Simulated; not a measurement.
# LiBr (Fm-3m): phonon inputs changed, part 2 of 2

Aim: a phonon run on LiBr (Fm-3m) at the usual settings, then tests of other inputs against it.

DFT LDA, scalar-relativistic, plane waves, PAW; PAW set soft_1.

So far, highest frequency on the path or at a solved wavevector (cm⁻¹): step 3 (the dispersion) 374.

**5. Test: Fermi-Dirac smearing 0.25 eV**

The change under test: Fermi-Dirac smearing 0.25 eV. Smearing changes how the states near the Fermi level or the gap screen a displacement. Against the base run the input also has a 2×2×2 q mesh and no typed dielectric and Born tensors.

This step: DFT LDA, scalar-relativistic, plane waves, PAW; PAW set soft_1.

The input, input.yaml:

```yaml
crystal:
  lattice:
    - [0.0, 2.6550638013, 2.6550638013]
    - [2.6550638013, 0.0, 2.6550638013]
    - [2.6550638013, 2.6550638013, 0.0]
  atoms:
    - { symbol: Li, position: [0.0, 0.0, 0.0] }
    - { symbol: Br, position: [0.5, 0.5, 0.5] }
kpoints:
  mp_grid: { grid: [8, 8, 8] }
hamiltonian:
  xc: lda
  pseudopotentials: { kind: paw, paw: { folder: soft_1 }, xc_functional: pbe }
scf:
  occupations: { method: fermi_dirac, width: 0.25 }
output:
  eigenvalues: true
phonons:
  method: dfpt
  qmesh: [2, 2, 2]
  temperatures: { t_max: 1000, t_step: 50 }
  qpath:
    path:
      - [[0.0, 0.0, 0.0], [0.5, 0.0, 0.5], [0.625, 0.25, 0.625]]
      - [[0.375, 0.375, 0.75], [0.0, 0.0, 0.0], [0.5, 0.5, 0.5], [0.5, 0.25, 0.75], [0.5, 0.0, 0.5]]
    npoints: 10
```

On the command line:

```console
> dft run input.yaml --threads 4 --pin off --max-ram 10240MiB --backend cpu --events-out ev --progress --plain --runs-dir out
```

Numbers of over 12 decimals in the logs are rounded to 6 here.

The program printed:

```text
band count auto-derived: 10 (N_el = 10.0; filled up to band 5; 9 by the electrons, moments and atoms)
[...]
Crystal: 2 atoms, lattice volume = 37.433 Å³
Basis set: ecut = 420 eV, 725 PW (Γ), exchange–correlation on 54×54×54 points (8 copies of the dense FFT grid, shifted against one another)
Bands: 10, of which v1, the nominal top of the filled ones, is band 5 counted from 1 (4 counted from 0)
Symmetry: 48 space group operations
k-points: 29 of 512
[...]
SCF iter   1: F=—  HF=-2898.727522 eV  |F-HF|=—  |Δ(HF+E_count)|=         —  Δρ=2.33e-2  dr2=1.66e-1  ethr=3.10e-3  ⟨swp⟩=4.3  Hψ=1733  notcnv=0
[...]
SCF iter   7: F=-2898.688473 eV  HF=-2898.688473 eV  |F-HF|=4.55e-13  |Δ(HF+E_count)|=  5.73e-11  Δρ=1.48e-7  dr2=2.59e-12  ethr=1.00e-12  ⟨swp⟩=7.0  Hψ=1561  notcnv=0
SCF 1 converged in 7 iterations: F = -2898.688473 eV  dr2 = 2.59e-12
[...]
iter 1 solved again at ethr=8.65e-7 eV; its pass at ethr=3.10e-3 eV (dr2=8.65e-5 eV) is discarded
SCF iter   1: F=—  HF=-2898.688475 eV  |F-HF|=—  |Δ(HF+E_count)|=         —  Δρ=6.85e-7  dr2=9.31e-11  ethr=8.65e-7  ⟨swp⟩=2.6  Hψ=2534  notcnv=0
eigensolver tolerance schedule: the retry pair's looser diagonalisation over-reported the residual by 928970.64 of it (diagonalisation noise at an unbounded share of the residual, at the tolerance the schedule requests for it); recorded, not acted on — ethr = c·dr2/N_el stays at c = 1.0e-1
[...]
SCF iter   2: F=—  HF=-2898.688473 eV  |F-HF|=—  |Δ(HF+E_count)|=   2.65e-6  Δρ=4.29e-7  dr2=5.13e-11  ethr=1.00e-12  ⟨swp⟩=4.1  Hψ=658  notcnv=0
[...]
SCF iter   4: F=-2898.688473 eV  HF=-2898.688473 eV  |F-HF|=9.09e-13  |Δ(HF+E_count)|=  2.73e-12  Δρ=1.16e-7  dr2=2.39e-12  ethr=1.00e-12  ⟨swp⟩=3.0  Hψ=939  notcnv=0
SCF 2 converged in 4 iterations: F = -2898.688473 eV  dr2 = 2.39e-12
Bands: 9, of which v1, the nominal top of the filled ones, is band 5 counted from 1 (4 counted from 0)
k-points: 59 of 512 (irreducible under 8 space group operations, time reversal used)
[...]
SCF iter   3: F=-2898.688471 eV  HF=-2898.688471 eV  |F-HF|=2.27e-12  |Δ(HF+E_count)|=  9.09e-13  Δρ=8.63e-8  dr2=9.04e-13  ethr=1.00e-12  ⟨swp⟩=1.0  Hψ=1298  notcnv=0
SCF 3 converged in 3 iterations: F = -2898.688471 eV  dr2 = 9.04e-13
[...]
SCF converged after 7 iterations
Free energy (F): -2898.688473 eV
[...]
Internal energy: -2898.688449 eV  (E = F + TS)
E sigma→0 (E₀):  -2898.688461 eV
Entropy (-TS):   -0.000024 eV (-0.012 meV/atom)
Fermi energy:    5.702376 eV
[...]
--- Band table (eV; the first three rows and the last of 29) ---
[...]
ASR residual: 2.833e-5 → 0.000e0 eV/Å²; symmetrization residual: 2.916e-7 eV/Å²
  ASR residual per site (eV/Å²): 2.83e-5 1.92e-5
  Γ frequencies (cm⁻¹): 0.00 0.00 0.00 195.91 195.91 195.91
  Unit cell's response to a homogeneous field, on a k mesh of 8×8×8: 1 representative field direction (Σ response iterations 6)
  ε∞ (high-frequency dielectric tensor):
        3.687163    -0.000000     0.000000
       -0.000000     3.687163    -0.000000
       -0.000000     0.000000     3.687163
  ε⁰ (static dielectric tensor): not given — the deck does not say what the cell's rigid motions are, and on a molecule in a box or a wire the rigid rotations would enter the sum over the modes at Γ. For a crystal or a slab, whose only rigid motions are the translations, set phonons.rigid_motions: translations.
  Born effective charges Z* (e; rows j = field, columns β = displacement):
    site 0:
         1.21222    0.00000    0.00000
        -0.00000    1.21222    0.00000
         0.00000    0.00000    1.21222
    site 1:
        -1.21222   -0.00000   -0.00000
         0.00000   -1.21222   -0.00000
         0.00000   -0.00000   -1.21222
  Z* charge neutrality: 4.713e-7 e pre-enforcement
  k-mesh period / interband length: 30.0 Å / 1.60 Å = 18.75 at k = (0.0000, 0.0000, -0.5000), direct gap 5.719 eV — 14 or more, which is no proof of convergence
  optical modes at Γ without the LO–TO term, one row a degenerate level:
      ω (cm⁻¹)  modes    IR ((D/Å)²/amu)
        195.91      3            15.9279
  optical modes at Γ + LO–TO along q̂ = [1.0000, 0.0000, 0.0000]:
      ω (cm⁻¹)  modes    IR ((D/Å)²/amu)
        195.91      2            10.6186
        347.02      1             5.3093
  optical modes at Γ + LO–TO along q̂ = [0.0000, 1.0000, 0.0000]:
      ω (cm⁻¹)  modes    IR ((D/Å)²/amu)
        195.91      2            10.6186
        347.02      1             5.3093
  optical modes at Γ + LO–TO along q̂ = [0.0000, 0.0000, 1.0000]:
      ω (cm⁻¹)  modes    IR ((D/Å)²/amu)
        195.91      2            10.6186
        347.02      1             5.3093
--- Phonons (arbitrary-q DFPT): 3 irreducible q on the 2×2×2 mesh ---
[...]
interpolated dispersion: 63 rows × 6 modes
[...]
```

It took 10 s on 4 threads of Arm Neoverse V1, shared host; peak memory 0.43 GiB; 35 s of CPU time.

This step gave:

| Quantity | Value |
| --- | --- |
| sum-rule residual before enforcement | 2.83e-5 eV/Å² |
| miss of the charge sum rule | 4.71e-7 e |
| mean frequency | 167.3 cm⁻¹ |
| Debye temperature (second moment) | 351 K |
| logarithmic mean frequency | 143.7 cm⁻¹ |
| mean high-frequency dielectric constant | 3.687 |
| top of the zone-centre spectrum with the field | 347.0 cm⁻¹ |
| lowest mode on the q mesh (acoustic modes at Γ apart) | 76.65 cm⁻¹ |
| zero-point energy per atom | 31.1 meV |
| heat capacity at 300 K | 23.36 J/(mol atoms K) |
| vibrational entropy at 300 K | 35.05 J/(mol atoms K) |
| edges of the widest gap between branches, on path and mesh | 130.8, 188.4 cm⁻¹ |

Frequencies (cm⁻¹) solved at each irreducible wavevector; negative means imaginary. Frequencies by wavevector, by row:

```csv
q in reciprocal lattice units,star,mode 1,mode 2,mode 3,mode 4,mode 5,mode 6
0 0 0,1,0,0,0,195.9,195.9,195.9
0 0 -0.5,4,76.7,76.7,130.8,214.5,214.5,373.8
0 -0.5 -0.5,3,78.1,78.1,114.8,205,205,221.4
```

Without the LO-TO term. Patterns of degenerate modes are one choice out of their space. Modes at Γ, with each element's share of the kinetic energy:

```csv
mode,frequency (cm⁻¹),symmetry,Li %,Br %
1,0.0,acoustic,8,92
2,0.0,acoustic,8,92
3,0.0,acoustic,8,92
4,195.9,T1u,92,8
5,195.9,T1u,92,8
6,195.9,T1u,92,8
```

With Fermi-Dirac smearing 0.25 eV the modes at Γ move by less than 0.1 cm⁻¹. The gap is many times the width, so the smearing changes the occupations by next to nothing.

**6. Test: Gaussian smearing 0.3 eV**

The change under test: Gaussian smearing 0.3 eV. Smearing changes how the states near the Fermi level or the gap screen a displacement. Against the base run the input also has a 2×2×2 q mesh and no typed dielectric and Born tensors.

input.yaml: that of step 5 with these lines changed.

```diff
@@ -14,3 +14,3 @@
 scf:
-  occupations: { method: fermi_dirac, width: 0.25 }
+  occupations: { method: gaussian, width: 0.3 }
 output:
```

The program printed:

```text
[...]
Crystal: 2 atoms, lattice volume = 37.433 Å³
Basis set: ecut = 420 eV, 725 PW (Γ), exchange–correlation on 54×54×54 points (8 copies of the dense FFT grid, shifted against one another)
Bands: 9, of which v1, the nominal top of the filled ones, is band 5 counted from 1 (4 counted from 0)
Symmetry: 48 space group operations
k-points: 29 of 512
[...]
SCF iter   1: F=—  HF=-2898.727515 eV  |F-HF|=—  |Δ(HF+E_count)|=         —  Δρ=2.33e-2  dr2=1.66e-1  ethr=3.10e-3  ⟨swp⟩=4.0  Hψ=1579  notcnv=0
[...]
SCF iter   7: F=-2898.688471 eV  HF=-2898.688471 eV  |F-HF|=4.55e-13  |Δ(HF+E_count)|=  7.64e-11  Δρ=1.57e-7  dr2=2.83e-12  ethr=1.00e-12  ⟨swp⟩=7.0  Hψ=1433  notcnv=0
SCF 1 converged in 7 iterations: F = -2898.688471 eV  dr2 = 2.83e-12
[...]
SCF iter   4: F=-2898.688471 eV  HF=-2898.688471 eV  |F-HF|=4.55e-13  |Δ(HF+E_count)|=  3.64e-12  Δρ=3.03e-8  dr2=1.25e-13  ethr=1.00e-12  ⟨swp⟩=2.8  Hψ=784  notcnv=0
SCF 2 converged in 4 iterations: F = -2898.688471 eV  dr2 = 1.25e-13
k-points: 59 of 512 (irreducible under 8 space group operations, time reversal used)
[...]
SCF iter   3: F=-2898.688471 eV  HF=-2898.688471 eV  |F-HF|=0.00e0  |Δ(HF+E_count)|=  1.36e-12  Δρ=8.38e-8  dr2=1.85e-12  ethr=1.00e-12  ⟨swp⟩=1.0  Hψ=1298  notcnv=0
SCF 3 converged in 3 iterations: F = -2898.688471 eV  dr2 = 1.85e-12
[...]
SCF converged after 7 iterations
Free energy (F): -2898.688471 eV
[...]
Internal energy: -2898.688471 eV  (E = F + TS)
E sigma→0 (E₀):  -2898.688471 eV
Fermi energy:    5.379872 eV
[...]
--- Band table (eV; the first three rows and the last of 29) ---
[...]
ASR residual: 3.349e-5 → 0.000e0 eV/Å²; symmetrization residual: 9.238e-8 eV/Å²
  ASR residual per site (eV/Å²): 2.46e-5 3.35e-5
  Γ frequencies (cm⁻¹): 0.00 0.00 0.00 195.91 195.91 195.91
[...]
ε∞ (high-frequency dielectric tensor):
        3.687163    -0.000000     0.000000
        0.000000     3.687163    -0.000000
        0.000000    -0.000000     3.687163
[...]
Born effective charges Z* (e; rows j = field, columns β = displacement):
    site 0:
         1.21222    0.00000    0.00000
        -0.00000    1.21222    0.00000
         0.00000    0.00000    1.21222
    site 1:
        -1.21222   -0.00000   -0.00000
         0.00000   -1.21222   -0.00000
         0.00000   -0.00000   -1.21222
  Z* charge neutrality: 2.381e-8 e pre-enforcement
[...]
optical modes at Γ without the LO–TO term, one row a degenerate level:
      ω (cm⁻¹)  modes    IR ((D/Å)²/amu)
        195.91      3            15.9279
  optical modes at Γ + LO–TO along q̂ = [1.0000, 0.0000, 0.0000]:
      ω (cm⁻¹)  modes    IR ((D/Å)²/amu)
        195.91      2            10.6186
        347.02      1             5.3093
  optical modes at Γ + LO–TO along q̂ = [0.0000, 1.0000, 0.0000]:
      ω (cm⁻¹)  modes    IR ((D/Å)²/amu)
        195.91      2            10.6186
        347.02      1             5.3093
  optical modes at Γ + LO–TO along q̂ = [0.0000, 0.0000, 1.0000]:
      ω (cm⁻¹)  modes    IR ((D/Å)²/amu)
        195.91      2            10.6186
        347.02      1             5.3093
--- Phonons (arbitrary-q DFPT): 3 irreducible q on the 2×2×2 mesh ---
[...]
interpolated dispersion: 63 rows × 6 modes
[...]
```

The job ended after 9.2 s (4 threads; peak memory 0.41 GiB).

Numbers from this step:

* sum-rule residual before enforcement: 3.35e-5 eV/Å²
* miss of the charge sum rule: 2.38e-8 e

Frequencies (cm⁻¹) solved at each irreducible wavevector; negative means imaginary. Frequencies by wavevector, by row:

```csv
q in reciprocal lattice units,star,mode 1,mode 2,mode 3,mode 4,mode 5,mode 6
0 0 0,1,0,0,0,195.9,195.9,195.9
0 0 -0.5,4,76.7,76.7,130.8,214.5,214.5,373.8
0 -0.5 -0.5,3,78.1,78.1,114.8,205,205,221.4
```

Without the LO-TO term. Patterns of degenerate modes are one choice out of their space. The modes at Γ (shares of kinetic energy by element, %):

```csv
mode,frequency (cm⁻¹),symmetry,Li %,Br %
1,0.0,acoustic,8,92
2,0.0,acoustic,8,92
3,0.0,acoustic,8,92
4,195.9,T1u,92,8
5,195.9,T1u,92,8
6,195.9,T1u,92,8
```

With Gaussian smearing 0.3 eV the modes at Γ move by less than 0.1 cm⁻¹. The gap is many times the width, so the smearing changes the occupations by next to nothing.

**7. Test: shifted k mesh**

The change under test: shifted k mesh. A shifted mesh samples other points and can lower the symmetry. Against the base run the input also has a 2×2×2 q mesh and its own field response in place of the typed tensors.

input.yaml: that of step 6 with these lines changed.

```diff
@@ -9,3 +9,3 @@
 kpoints:
-  mp_grid: { grid: [8, 8, 8] }
+  mp_grid: { grid: [8, 8, 8], shift: [0.5, 0.5, 0.5] }
 hamiltonian:
@@ -14,3 +14,3 @@
 scf:
-  occupations: { method: gaussian, width: 0.3 }
+  occupations: { method: fixed }
 output:
@@ -19,2 +19,4 @@
   method: dfpt
+  dielectric: true
+  rigid_motions: translations
   qmesh: [2, 2, 2]
```

The program printed:

```text
Warning: crystal.symmetry: narrowed to the stabiliser of the k-point mesh — unitary ops 48 → 12; excluded 36 operations that carry a point of the 8×8×8 mesh (shift [0.5, 0.5, 0.5]) off the mesh (the run samples exactly the mesh kpoints.mp_grid names, as under crystal.symmetry.detect: false, and its converged state has the mesh's symmetry, not the crystal's; ε∞, the Born charges and the force constants of a linear response (`dielectric:` by the response, `phonons.method: dfpt`) are averaged over those of the crystal's operations that the state keeps within a tolerance, where `mesh_tensors`, `unaveraged_element` or `gamma_mean_max_change_ev_ang2` stands beside them; [rest of the remark cut]
[...]
Crystal: 2 atoms, lattice volume = 37.433 Å³
Basis set: ecut = 420 eV, 725 PW (Γ), exchange–correlation on 54×54×54 points (8 copies of the dense FFT grid, shifted against one another)
Bands: 9, of which v1, the nominal top of the filled ones, is band 5 counted from 1 (4 counted from 0)
Symmetry: 12 space group operations
k-points: 144 of 512 (irreducible under 2 space group operations, time reversal used)
[...]
SCF iter   1: F=—  HF=-2898.727568 eV  |F-HF|=—  |Δ(HF+E_count)|=         —  Δρ=2.33e-2  dr2=1.66e-1  ethr=3.10e-3  ⟨swp⟩=4.0  Hψ=7076  notcnv=0  defer=174
[...]
SCF iter   7: F=-2898.688505 eV  HF=-2898.688505 eV  |F-HF|=0.00e0  |Δ(HF+E_count)|=  8.55e-11  Δρ=1.61e-7  dr2=3.25e-12  ethr=1.00e-12  ⟨swp⟩=8.0  Hψ=7760  notcnv=0
SCF 1 converged in 7 iterations: F = -2898.688505 eV  dr2 = 3.25e-12
[...]
Bands: 6, of which v1, the nominal top of the filled ones, is band 5 counted from 1 (4 counted from 0)
k-points: 60 of 512
[...]
Eigensolver: Dense (60 Hₖ)
SCF iter   1: F=—  HF=-2898.688395 eV  |F-HF|=—  |Δ(HF+E_count)|=         —  Δρ=5.55e-5  dr2=2.04e-7  ethr=1.00e-1
[...]
SCF iter   2: F=-2898.688395 eV  HF=-2898.688395 eV  |F-HF|=8.43e-8  |Δ(HF+E_count)|=   2.48e-7  Δρ=2.78e-5  dr2=5.10e-8  ethr=2.04e-9
SCF 1 converged in 2 iterations: F = -2898.688395 eV  dr2 = 5.10e-8
[...]
SCF converged after 7 iterations
Free energy (F): -2898.688505 eV
[...]
Internal energy: -2898.688505 eV  (E = F + TS)
E sigma→0 (E₀):  -2898.688505 eV
Fermi energy:    2.777840 eV
[...]
--- Band table (eV; the first three rows and the last of 144) ---
[...]
ASR residual: 2.815e-5 → 0.000e0 eV/Å²; symmetrization residual: 2.373e-7 eV/Å²
  The mean over the crystal's operations that its state keeps, some of which do not keep the k mesh, moved the zone centre's force constants by up to 3.902e-5 eV/Å²
  ASR residual per site (eV/Å²): 2.81e-5 2.00e-5
  Γ frequencies (cm⁻¹): 0.00 0.00 0.00 195.93 195.93 195.93
  ε∞ (high-frequency dielectric tensor):
        3.689895     0.000000    -0.000000
        0.000000     3.689895     0.000000
       -0.000000     0.000000     3.689895
  ε⁰ (static dielectric tensor: ions relaxed, cell fixed):
       11.563616    -0.000000    -0.000000
       -0.000000    11.563616     0.000000
       -0.000000     0.000000    11.563616
  ε⁰ − ε∞ (ionic part):
        7.873721    -0.000000    -0.000000
       -0.000000     7.873721     0.000000
       -0.000000     0.000000     7.873721
[...]
Born effective charges Z* (e; rows j = field, columns β = displacement):
    site 0:
         1.21169   -0.00000   -0.00000
        -0.00000    1.21169   -0.00000
        -0.00000    0.00000    1.21169
    site 1:
        -1.21169    0.00000    0.00000
        -0.00000   -1.21169    0.00000
         0.00000   -0.00000   -1.21169
  Z* charge neutrality: 1.100e-3 e pre-enforcement
  The run's tensors are means over 48 operations of the crystal, some of which do not keep the k mesh of the solve. As solved, Z* differ by up to 3.075e-4 e, and ε∞ is:
        3.689895    -0.000394    -0.000394
       -0.000394     3.689895    -0.000394
       -0.000394    -0.000394     3.689895
  solved inside a basis spanned on kpoints, on 8×8×8 k-points, its susceptibility summed on 12×12×12: ε∞ is read to err by 9.0e-3, Z* by 8.2e-3 e (field_mesh: kpoints solves on kpoints); Z* is corrected for what the basis lacks
  optical modes at Γ without the LO–TO term, one row a degenerate level:
      ω (cm⁻¹)  modes    IR ((D/Å)²/amu)
        195.93      3            15.9140
  optical modes at Γ + LO–TO along q̂ = [1.0000, 0.0000, 0.0000]:
      ω (cm⁻¹)  modes    IR ((D/Å)²/amu)
        195.93      2            10.6093
        346.84      1             5.3047
  optical modes at Γ + LO–TO along q̂ = [0.0000, 1.0000, 0.0000]:
      ω (cm⁻¹)  modes    IR ((D/Å)²/amu)
        195.93      2            10.6093
        346.84      1             5.3047
  optical modes at Γ + LO–TO along q̂ = [0.0000, 0.0000, 1.0000]:
      ω (cm⁻¹)  modes    IR ((D/Å)²/amu)
        195.93      2            10.6093
        346.84      1             5.3047
--- Phonons (arbitrary-q DFPT): 4 irreducible q on the 2×2×2 mesh ---
[...]
interpolated dispersion: 63 rows × 6 modes
[...]
```

It took 24 s on 4 threads; peak memory 0.52 GiB; 89 s of CPU time.

Numbers from this step:

```yaml
gap_on_the_k_mesh: 5.324 eV
sum_rule_residual_before_enforcement: 2.81e-5 eV/Å²
miss_of_the_charge_sum_rule: 0.001100 e
estimated_error_of_the_dielectric_tensor: 0.008957
estimated_error_of_the_born_charges: 0.008180 e
mean_high_frequency_dielectric_constant: 3.690
mean_static_dielectric_constant: 11.56
top_of_the_zone_centre_spectrum_with_the_field: 346.8 cm⁻¹
lowest_mode_on_the_q_mesh_acoustic_modes_at_gamma_apart: 76.66 cm⁻¹
```

Frequencies (cm⁻¹) solved at each irreducible wavevector; negative means imaginary. Frequencies by wavevector, by row:

```csv
q in reciprocal lattice units,star,mode 1,mode 2,mode 3,mode 4,mode 5,mode 6
0 0 0,1,0,0,0,195.9,195.9,195.9
0 0 -0.5,3,76.7,76.7,130.8,214.5,214.5,373.8
0 -0.5 -0.5,3,78.1,78.1,114.8,205,205,221.4
-0.5 -0.5 -0.5,1,76.7,76.7,130.8,214.5,214.5,373.8
```

Without the LO-TO term. Patterns of degenerate modes are one choice out of their space. Modes at Γ, with each element's share of the kinetic energy:

```csv
mode,frequency (cm⁻¹),symmetry,Li %,Br %
1,0.0,acoustic,8,92
2,0.0,acoustic,8,92
3,0.0,acoustic,8,92
4,195.9,T1u,92,8
5,195.9,T1u,92,8
6,195.9,T1u,92,8
```

With shifted k mesh the modes at Γ move by less than 0.1 cm⁻¹.

**8. Outcome**

```json
{
  "highest optical mode at the zone centre (no LO-TO term), base": "196 cm⁻¹",
  "lowest optical zone-centre mode, base": "196 cm⁻¹",
  "highest optical mode at the zone centre (no LO-TO term), Fermi-Dirac smearing 0.25 eV": "196 cm⁻¹",
  "lowest optical zone-centre mode, Fermi-Dirac smearing 0.25 eV": "196 cm⁻¹",
  "highest optical mode at the zone centre (no LO-TO term), Gaussian smearing 0.3 eV": "196 cm⁻¹",
  "lowest optical zone-centre mode, Gaussian smearing 0.3 eV": "196 cm⁻¹",
  "highest optical mode at the zone centre (no LO-TO term), shifted k mesh": "196 cm⁻¹",
  "lowest optical zone-centre mode, shifted k mesh": "196 cm⁻¹"
}
```

With Raman by displacements the run was refused at the start: Raman tensors asked of finite displacements. With Fermi-Dirac smearing 0.25 eV the modes at Γ move by less than 0.1 cm⁻¹. The gap is many times the width, so the smearing changes the occupations by next to nothing. With Gaussian smearing 0.3 eV the modes at Γ move by less than 0.1 cm⁻¹. The gap is many times the width, so the smearing changes the occupations by next to nothing. With shifted k mesh the modes at Γ move by less than 0.1 cm⁻¹. The PAW files were made for PBE and serve the other functionals too. These are harmonic frequencies at zero temperature: anharmonic shifts, linewidths and thermal expansion are left out.

[Logs are printed without paths, hosts, clocks, repeated set-up lines and the standing remarks that a program may print on its own settings, such as how far it seeks lower states.]

[Hosts, paths, dates, database ids (printed as entryN), source tags and the programs' standing remarks are cut or masked in the printed files.]
